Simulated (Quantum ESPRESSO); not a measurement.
# CaCu2O3: parallel and opposed starts

Does CaCu2O3 prefer parallel or opposed moments?

Program: Quantum ESPRESSO 7.5. Level of theory: PBEsol with U = 6 eV on Cu d (ortho-atomic projectors); plane waves with GBRV 1.5 PBEsol potentials, no spin-orbit coupling. Results are calculated unless marked as measured.

Experimental background.

For CaCu2O3, orthorhombic buckled two-leg ladder (floating-zone single crystal, 12 K), “Magnetic properties of the S=1/2 quasi-one-dimensional antiferromagnet CaCu2O3” (2000, arxiv:cond-mat/0009158) gives, by single-crystal neutron diffraction, magnetic refinement: moment (ordered moment per Cu, spiral model) 0.2 ± 0.07 μB [model-dependent spiral refinement with large R = 0.18, scaled to one weak structural …].

## Step 1: The structure

It takes space group Pmmn (No. 59, orthorhombic). Conventional cell: a = 4.136 Å, b = 10.089 Å, c = 3.651 Å, α = 90.00°, β = 90.00°, γ = 90.00°. Ca has 6 O at 2.25 to 2.54 Å nearest. Nearest to Cu lie 4 O at 1.87 to 2.07 Å. Nearest to O lie 2 Cu at 1.87 Å and 2 Ca at 2.25 Å. O has 3 Cu at 1.90 to 2.07 Å and 2 Ca at 2.41 to 2.54 Å nearest. Farther neighbours and most contacts between anions are not listed.

The cell comes from Materials Project 2023-11-01, a database of computed structures, and need not be the stable phase.

## Step 2: Start 1: ferro ++++

The signs are those of the starting moments on the seeded atoms, the atoms that are given a moment.

Contents of pw.in:

```
&CONTROL
  calculation = 'scf'
  prefix = 'pwscf'
  outdir = './tmp'
  pseudo_dir = './pseudo'
  disk_io = 'nowf'
/
&SYSTEM
  ibrav = 0
  nat = 12
  ntyp = 3
  ecutwfc = 40
  ecutrho = 280
  nbnd = 85
  occupations = 'smearing'
  smearing = 'fd'
  degauss = 0.00367493
  nspin = 2
  starting_magnetization(1) = 0
  starting_magnetization(2) = 0.0526
  starting_magnetization(3) = 0
/
&ELECTRONS
  conv_thr = 2.4d-08
  electron_maxstep = 150
  mixing_beta = 0.3
/
ATOMIC_SPECIES
Ca     40.0780 ca_pbesol_v1.uspp.F.UPF
Cu     63.5460 cu_pbesol_v1.2.uspp.F.UPF
O      15.9990 o_pbesol_v1.2.uspp.F.UPF
CELL_PARAMETERS angstrom
   4.1362830000    0.0000000000    0.0000000000
   0.0000000000   10.0890550000    0.0000000000
   0.0000000000    0.0000000000    3.6512700000
ATOMIC_POSITIONS crystal
Ca      0.0000000000    0.0000000000    0.3877780000
Ca      0.5000000000    0.5000000000    0.6122220000
Cu      0.0000000000    0.6637030000    0.1252790000
Cu      0.0000000000    0.3362970000    0.1252790000
Cu      0.5000000000    0.8362970000    0.8747210000
Cu      0.5000000000    0.1637030000    0.8747210000
O       0.5000000000    0.0000000000    0.6327730000
O       0.0000000000    0.5000000000    0.3672270000
O       0.0000000000    0.1651180000    0.9115780000
O       0.5000000000    0.6651180000    0.0884220000
O       0.5000000000    0.3348820000    0.0884220000
O       0.0000000000    0.8348820000    0.9115780000
K_POINTS automatic
6 2 6 0 0 0
HUBBARD {ortho-atomic}
U Cu-3d 6.0000
```

Launch:

```bash
OMP_NUM_THREADS=1 mpirun -n 4 pw.x -nk 4 -in pw.in > pw.out
```

The program printed:

```text
Program PWSCF v.7.5 starts

     Message from routine setup:
     using ibrav=0 with symmetry is DISCOURAGED, use correct ibrav instead

     K-points division:     npool     =       4
     Subspace diagonalization in iterative solution of the eigenvalue problem:

     G-vector sticks info
     --------------------
     sticks:   dense  smooth     PW     G-vecs:    dense   smooth      PW
     Sum        3313    1899    575                81341    35101    5869

     Using Slab Decomposition

     bravais-lattice index     =            0
     lattice parameter (alat)  =       7.8164  a.u.
     unit-cell volume          =    1028.2561 (a.u.)^3
     number of atoms/cell      =           12
     number of atomic types    =            3
     number of electrons       =       132.00
     number of Kohn-Sham states=           85
     kinetic-energy cutoff     =      40.0000  Ry
     charge density cutoff     =     280.0000  Ry
     scf convergence threshold =      2.4E-08
     mixing beta               =       0.3000
     number of iterations used =            8  plain     mixing
     Exchange-correlation= SLA  PW   PSX  PSC
                           (   1   4  10   8   0   0   0)
     Hubbard projectors: ortho-atomic
     Hubbard parameters of DFT+U (Dudarev formulation) in eV:
     U(Cu-3d) =  6.0000

     Internal variables: lda_plus_u =T, lda_plus_u_kind = 0

     Internal variables: orbital_resolved =F, hub_pot_fix =F, apply_U = F

     celldm(1)=   7.816442  celldm(2)=   0.000000  celldm(3)=   0.000000
     celldm(4)=   0.000000  celldm(5)=   0.000000  celldm(6)=   0.000000

     crystal axes: (cart. coord. in units of alat)
               a(1) = (   1.000000   0.000000   0.000000 )
               a(2) = (   0.000000   2.439160   0.000000 )
               a(3) = (   0.000000   0.000000   0.882742 )

     reciprocal axes: (cart. coord. in units 2 pi/alat)
               b(1) = (  1.000000  0.000000  0.000000 )
               b(2) = (  0.000000  0.409977  0.000000 )
               b(3) = (  0.000000  0.000000  1.132834 )

     PseudoPot. # 1 for Ca read from file:
     ca_pbesol_v1.uspp.F.UPF
     Pseudo is Ultrasoft + core correction, Zval = 10.0
     Generated by new atomic code, or converted to UPF format
     Using radial grid of  845 points,  6 beta functions with:
                l(1) =   0
                l(2) =   0
                l(3) =   1
                l(4) =   1
                l(5) =   2
                l(6) =   2
     Q(r) pseudized with  8 coefficients,  rinner =    1.500   1.500   1.500
                                                       1.500   1.500

     PseudoPot. # 2 for Cu read from file:
     cu_pbesol_v1.2.uspp.F.UPF
     Pseudo is Ultrasoft + core correction, Zval = 19.0
     Generated by new atomic code, or converted to UPF format
     Using radial grid of  867 points,  6 beta functions with:
                l(1) =   0
                l(2) =   0
                l(3) =   1
                l(4) =   1
                l(5) =   2
                l(6) =   2
     Q(r) pseudized with  8 coefficients,  rinner =    1.150   1.150   1.150
                                                       1.150   1.150

     PseudoPot. # 3 for O  read from file:
     o_pbesol_v1.2.uspp.F.UPF
     Pseudo is Ultrasoft + core correction, Zval =  6.0
     Generated by new atomic code, or converted to UPF format
     Using radial grid of  737 points,  5 beta functions with:
                l(1) =   0
                l(2) =   0
                l(3) =   1
                l(4) =   1
                l(5) =   2
     Q(r) pseudized with  8 coefficients,  rinner =    0.900   0.900   0.900
                                                       0.900   0.900

     atomic species   valence    mass     pseudopotential
     Ca               10.00    40.07800     Ca( 1.00)
     Cu               19.00    63.54600     Cu( 1.00)
     O                 6.00    15.99900     O ( 1.00)

     Starting magnetic structure
     atomic species   magnetization
     Ca              0.000
     Cu              0.053
     O               0.000

      8 Sym. Ops., with inversion, found ( 4 have fractional translation)

   Cartesian axes

     site n.     atom                  positions (alat units)
         1        Ca     tau(   1) = (   0.0000000   0.0000000   0.3423079  )
         2        Ca     tau(   2) = (   0.5000000   1.2195799   0.5404340  )
         3        Cu     tau(   3) = (   0.0000000   1.6188776   0.1105890  )
         4        Cu     tau(   4) = (   0.0000000   0.8202821   0.1105890  )
         5        Cu     tau(   5) = (   0.5000000   2.0398620   0.7721528  )
         6        Cu     tau(   6) = (   0.5000000   0.3992978   0.7721528  )
         7        O      tau(   7) = (   0.5000000   0.0000000   0.5585752  )
         8        O      tau(   8) = (   0.0000000   1.2195799   0.3241666  )
         9        O      tau(   9) = (   0.0000000   0.4027492   0.8046880  )
        10        O      tau(  10) = (   0.5000000   1.6223291   0.0780538  )
        11        O      tau(  11) = (   0.5000000   0.8168307   0.0780538  )
        12        O      tau(  12) = (   0.0000000   2.0364106   0.8046880  )

     number of k points=    32  Fermi-Dirac smearing, width (Ry)=  0.0037
                       cart. coord. in units 2pi/alat
        k(    1) = (   0.0000000   0.0000000   0.0000000), wk =   0.0138889
        k(    2) = (   0.0000000   0.0000000   0.1888057), wk =   0.0277778
        k(    3) = (   0.0000000   0.0000000   0.3776114), wk =   0.0277778
        k(    4) = (   0.0000000   0.0000000  -0.5664170), wk =   0.0138889
        k(    5) = (   0.0000000  -0.2049886   0.0000000), wk =   0.0138889
        [... 27 further k-points ...]

     Dense  grid:    81341 G-vectors     FFT dimensions: (  48, 108,  40)

     Smooth grid:    35101 G-vectors     FFT dimensions: (  32,  80,  27)

     Check: negative core charge=   -0.000003
     Generating pointlists ...
     new r_m :   0.2247 (alat units)  1.7565 (a.u.) for type    1
     new r_m :   0.1868 (alat units)  1.4600 (a.u.) for type    2
     new r_m :   0.1868 (alat units)  1.4600 (a.u.) for type    3

     Initial potential from superposition of free atoms

     starting charge     127.9896, renormalised to     132.0000

     STARTING HUBBARD OCCUPATIONS:

     =================== HUBBARD OCCUPATIONS ===================
     ------------------------ ATOM    3 ------------------------
     Tr[ns(  3)] (up, down, total) =   5.00000  3.00000  8.00000
     Atomic magnetic moment for atom   3 =   2.00000
     [... lines left out ...]
     ------------------------ ATOM    4 ------------------------
     Tr[ns(  4)] (up, down, total) =   5.00000  3.00000  8.00000
     Atomic magnetic moment for atom   4 =   2.00000
     [... lines left out ...]
     ------------------------ ATOM    5 ------------------------
     Tr[ns(  5)] (up, down, total) =   5.00000  3.00000  8.00000
     Atomic magnetic moment for atom   5 =   2.00000
     [... lines left out ...]
     ------------------------ ATOM    6 ------------------------
     Tr[ns(  6)] (up, down, total) =   5.00000  3.00000  8.00000
     Atomic magnetic moment for atom   6 =   2.00000
     [... lines left out ...]
     Number of occupied Hubbard levels =   32.0000

     Atomic wfc used for Hubbard projectors are orthogonalized

     Starting wfcs are   96 randomized atomic wfcs

     Self-consistent Calculation

     iteration #  1     ecut=    40.00 Ry     beta= 0.30
     Davidson diagonalization with overlap
     ethr =  1.00E-02,  avg # of iterations =  2.2

     =================== HUBBARD OCCUPATIONS ===================
     ------------------------ ATOM    3 ------------------------
     Tr[ns(  3)] (up, down, total) =   4.88304  3.99986  8.88291
     Atomic magnetic moment for atom   3 =   0.88318
     [... lines left out ...]
     ------------------------ ATOM    4 ------------------------
     Tr[ns(  4)] (up, down, total) =   4.88304  3.99986  8.88291
     Atomic magnetic moment for atom   4 =   0.88318
     [... lines left out ...]
     ------------------------ ATOM    5 ------------------------
     Tr[ns(  5)] (up, down, total) =   4.88304  3.99986  8.88291
     Atomic magnetic moment for atom   5 =   0.88318
     [... lines left out ...]
     ------------------------ ATOM    6 ------------------------
     Tr[ns(  6)] (up, down, total) =   4.88304  3.99986  8.88291
     Atomic magnetic moment for atom   6 =   0.88318
     [... lines left out ...]
     Number of occupied Hubbard levels =   35.5316

     total energy              =   -1956.36622456 Ry
     estimated scf accuracy    <       2.49279037 Ry

     total magnetization       =     4.00 Bohr mag/cell
     absolute magnetization    =     4.56 Bohr mag/cell

     iteration #  2     ecut=    40.00 Ry     beta= 0.30
     Davidson diagonalization with overlap
     ethr =  1.89E-03,  avg # of iterations =  2.1

     total energy              =   -1956.93735048 Ry
     estimated scf accuracy    <       0.40399249 Ry

     total magnetization       =     3.05 Bohr mag/cell
     absolute magnetization    =     3.19 Bohr mag/cell

     iteration #  3     ecut=    40.00 Ry     beta= 0.30
     Davidson diagonalization with overlap
     ethr =  3.06E-04,  avg # of iterations =  1.7

     total energy              =   -1956.96901760 Ry
     estimated scf accuracy    <       0.10221852 Ry

     total magnetization       =     3.70 Bohr mag/cell
     absolute magnetization    =     3.80 Bohr mag/cell

     [... further iterations left out ...]

     iteration # 12     ecut=    40.00 Ry     beta= 0.30
     Davidson diagonalization with overlap
     ethr =  1.49E-09,  avg # of iterations =  2.0

     total energy              =   -1956.98166003 Ry
     estimated scf accuracy    <       0.00000089 Ry

     total magnetization       =     3.87 Bohr mag/cell
     absolute magnetization    =     4.04 Bohr mag/cell

     iteration # 13     ecut=    40.00 Ry     beta= 0.30
     Davidson diagonalization with overlap
     ethr =  6.77E-10,  avg # of iterations =  2.0

     total energy              =   -1956.98166045 Ry
     estimated scf accuracy    <       0.00000021 Ry

     total magnetization       =     3.87 Bohr mag/cell
     absolute magnetization    =     4.04 Bohr mag/cell

     iteration # 14     ecut=    40.00 Ry     beta= 0.30
     Davidson diagonalization with overlap
     ethr =  1.60E-10,  avg # of iterations =  2.3

     total energy              =   -1956.98166067 Ry
     estimated scf accuracy    <       0.00000007 Ry

     total magnetization       =     3.87 Bohr mag/cell
     absolute magnetization    =     4.04 Bohr mag/cell

     iteration # 15     ecut=    40.00 Ry     beta= 0.30
     Davidson diagonalization with overlap
     ethr =  5.37E-11,  avg # of iterations =  2.0

     Magnetic moment per site  (integrated on atomic sphere of radius R)
     atom   1 (R=0.225)  charge=  7.4586  magn=  0.0022
     atom   2 (R=0.225)  charge=  7.4586  magn=  0.0022
     atom   3 (R=0.187)  charge= 16.2196  magn=  0.6548
     atom   4 (R=0.187)  charge= 16.2196  magn=  0.6548
     atom   5 (R=0.187)  charge= 16.2196  magn=  0.6548
     atom   6 (R=0.187)  charge= 16.2196  magn=  0.6548
     atom   7 (R=0.187)  charge=  5.1818  magn=  0.1073
     atom   8 (R=0.187)  charge=  5.1818  magn=  0.1073
     atom   9 (R=0.187)  charge=  5.1153  magn=  0.2102
     atom  10 (R=0.187)  charge=  5.1153  magn=  0.2102
     atom  11 (R=0.187)  charge=  5.1153  magn=  0.2102
     atom  12 (R=0.187)  charge=  5.1153  magn=  0.2102

     End of self-consistent calculation

     =================== HUBBARD OCCUPATIONS ===================
     ------------------------ ATOM    3 ------------------------
     Tr[ns(  3)] (up, down, total) =   4.92630  4.28770  9.21400
     Atomic magnetic moment for atom   3 =   0.63859
     [... lines left out ...]
     ------------------------ ATOM    4 ------------------------
     Tr[ns(  4)] (up, down, total) =   4.92630  4.28770  9.21400
     Atomic magnetic moment for atom   4 =   0.63859
     [... lines left out ...]
     ------------------------ ATOM    5 ------------------------
     Tr[ns(  5)] (up, down, total) =   4.92630  4.28770  9.21400
     Atomic magnetic moment for atom   5 =   0.63859
     [... lines left out ...]
     ------------------------ ATOM    6 ------------------------
     Tr[ns(  6)] (up, down, total) =   4.92630  4.28770  9.21400
     Atomic magnetic moment for atom   6 =   0.63859
     [... lines left out ...]
     Number of occupied Hubbard levels =   36.8560

     [... lines left out ...]
     the Fermi energy is     8.7140 ev

!    total energy              =   -1956.98166072 Ry
     estimated scf accuracy    <       0.00000002 Ry
     smearing contrib. (-TS)   =      -0.00096513 Ry
     internal energy E=F+TS    =   -1956.98069559 Ry

     The total energy is F=E-TS. E is the sum of the following terms:
     one-electron contribution =   -1538.67687375 Ry
     hartree contribution      =     829.52047846 Ry
     xc contribution           =    -220.42422698 Ry
     ewald contribution        =   -1027.73196843 Ry
     Hubbard energy            =       0.33189512 Ry

     total magnetization       =     3.87 Bohr mag/cell
     absolute magnetization    =     4.04 Bohr mag/cell

     convergence has been achieved in  15 iterations

=------------------------------------------------------------------------------=
   JOB DONE.
=------------------------------------------------------------------------------=
```

The job ended after 2.7 min (4 MPI ranks of Arm Neoverse V2, shared host; peak memory 1.3 GiB; 11 min of CPU time).

Spin moment in the atom's sphere by atom:

| atom | spin moment in the atom's sphere (μB) |
| --- | --- |
| Ca1 | 0.002 |
| Ca2 | 0.002 |
| Cu3 | 0.655 |
| Cu4 | 0.655 |
| Cu5 | 0.655 |
| Cu6 | 0.655 |
| O7 | 0.107 |
| O8 | 0.107 |
| O9 | 0.210 |
| O10 | 0.210 |
| O11 | 0.210 |
| O12 | 0.210 |

This step gave:

* smearing term TS: 0.01313 eV
* magnetization: 3.873 μB
* absolute magnetization: 4.037 μB
* final state: ferromagnetic

(Continued in part 2 of 2.)

[Logs and program files are shortened in this print: banners, set-up blocks, solver, clock and traceback lines can be left out without a mark of their own.]

[Logs are printed without paths, hosts, clocks, repeated set-up lines and the standing remarks that a program may print on its own settings, such as how far it seeks lower states.]

[Hosts, paths, dates, database ids (printed as entryN), source tags and the programs' standing remarks are cut or masked in the printed files.]

[Where a cell is said to come from a database of computed structures, the database is the Materials Project.]
